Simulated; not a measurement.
System: SiS2 (layers cut from the bulk crystal).

The cell holds 12 atoms: 8 S and 4 Si. Its edges and angles: a = 7.683 Å, b = 5.859 Å, c = 29.500 Å, α = 90.0°, β = 90.0°, γ = 90.0°. It derives from SiS2. Vacuum lies along c.

```xyz
12
Lattice="7.6833 0.0000 0.0000 0.0000 5.8594 0.0000 0.0000 0.0000 29.5000" Properties=species:S:1:pos:R:3
S     4.9028    0.0654   13.1734
S     6.6221    2.9951   13.1734
S     0.8584    5.7825   13.3872
S     2.9832    2.8528   13.3872
Si    6.6403    4.9821   13.9868
Si    4.8846    2.0524   13.9868
Si    2.7986    3.0527   15.5132
Si    1.0430    0.1230   15.5132
S     6.8249    5.1820   16.1128
S     4.7001    2.2523   16.1128
S     1.0612    2.1100   16.3266
S     2.7805    5.0397   16.3266
```

The structure was relaxed with PBE-D3(BJ). At the settings of the band run the largest force is still 0.09 eV/Å. The runs that relaxed it are not among those shown.

Gaps computed with an electronic-structure code without a self-energy: PBE 3.29 eV, HSE06 4.38 eV and PBE0 5.11 eV.

Estimate the G0W0@PBE gap with 2×2×1 mesh, 910 empty bands, screening to 45 eV, PAW set soft_1 files.

About 5.38 eV: on its mesh the run moves the gap from 3.34 eV by +2.09 eV, and the mesh misses the edges by 0.06 eV. Among the scalar-relativistic levels given, PBE0 is nearest (−0.27 eV). Bands and cutoff are finite, so the gap is not at the basis limit. The miss can reach some tenths of an eV and take either sign; the mesh is an error of its own. Mesh or cutoff lie under what a gap needs, so these runs test behaviour and cost; their gaps are not to be quoted. The mesh in the plane is coarse for a sheet; gap and any exciton binding can still move on denser ones.

Measured cost of this study's runs, whether or not they are used above (SiS2, 12 atoms, cutoff 420 eV), all on 4 threads of Arm Neoverse V1, shared host:

| run | level | k-mesh | empty bands | screening cutoff | frequencies | wall time |
| --- | --- | --- | --- | --- | --- | --- |
| SCF and bands | PBE | 2×4×1 | – | – | – | 30 s |
| G0W0 | PBE | 2×2×1 | 910 | 45 eV | contour deformation | 9.9 min |
| SCF and bands | HSE06 | 2×2×1 | – | – | – | 7 min |
| SCF and bands | PBE0 | 2×2×1 | – | – | – | 7 min |

[Paths, hosts, dates, memory and timing lines, banners, echoed tables and standing remarks are left out of the program output.]

[Logs are printed without paths, hosts, clocks, repeated set-up lines and the standing remarks that a program may print on its own settings, such as how far it seeks lower states.]

[Runs of the session that timed out or met a known fault of the program may be left out.]

[Cells called generated may have been cut or substituted from an entry of the Crystallography Open Database or the Materials Project.]

[Hosts, paths, dates, database ids (printed as entryN), source tags and the programs' standing remarks are cut or masked in the printed files.]
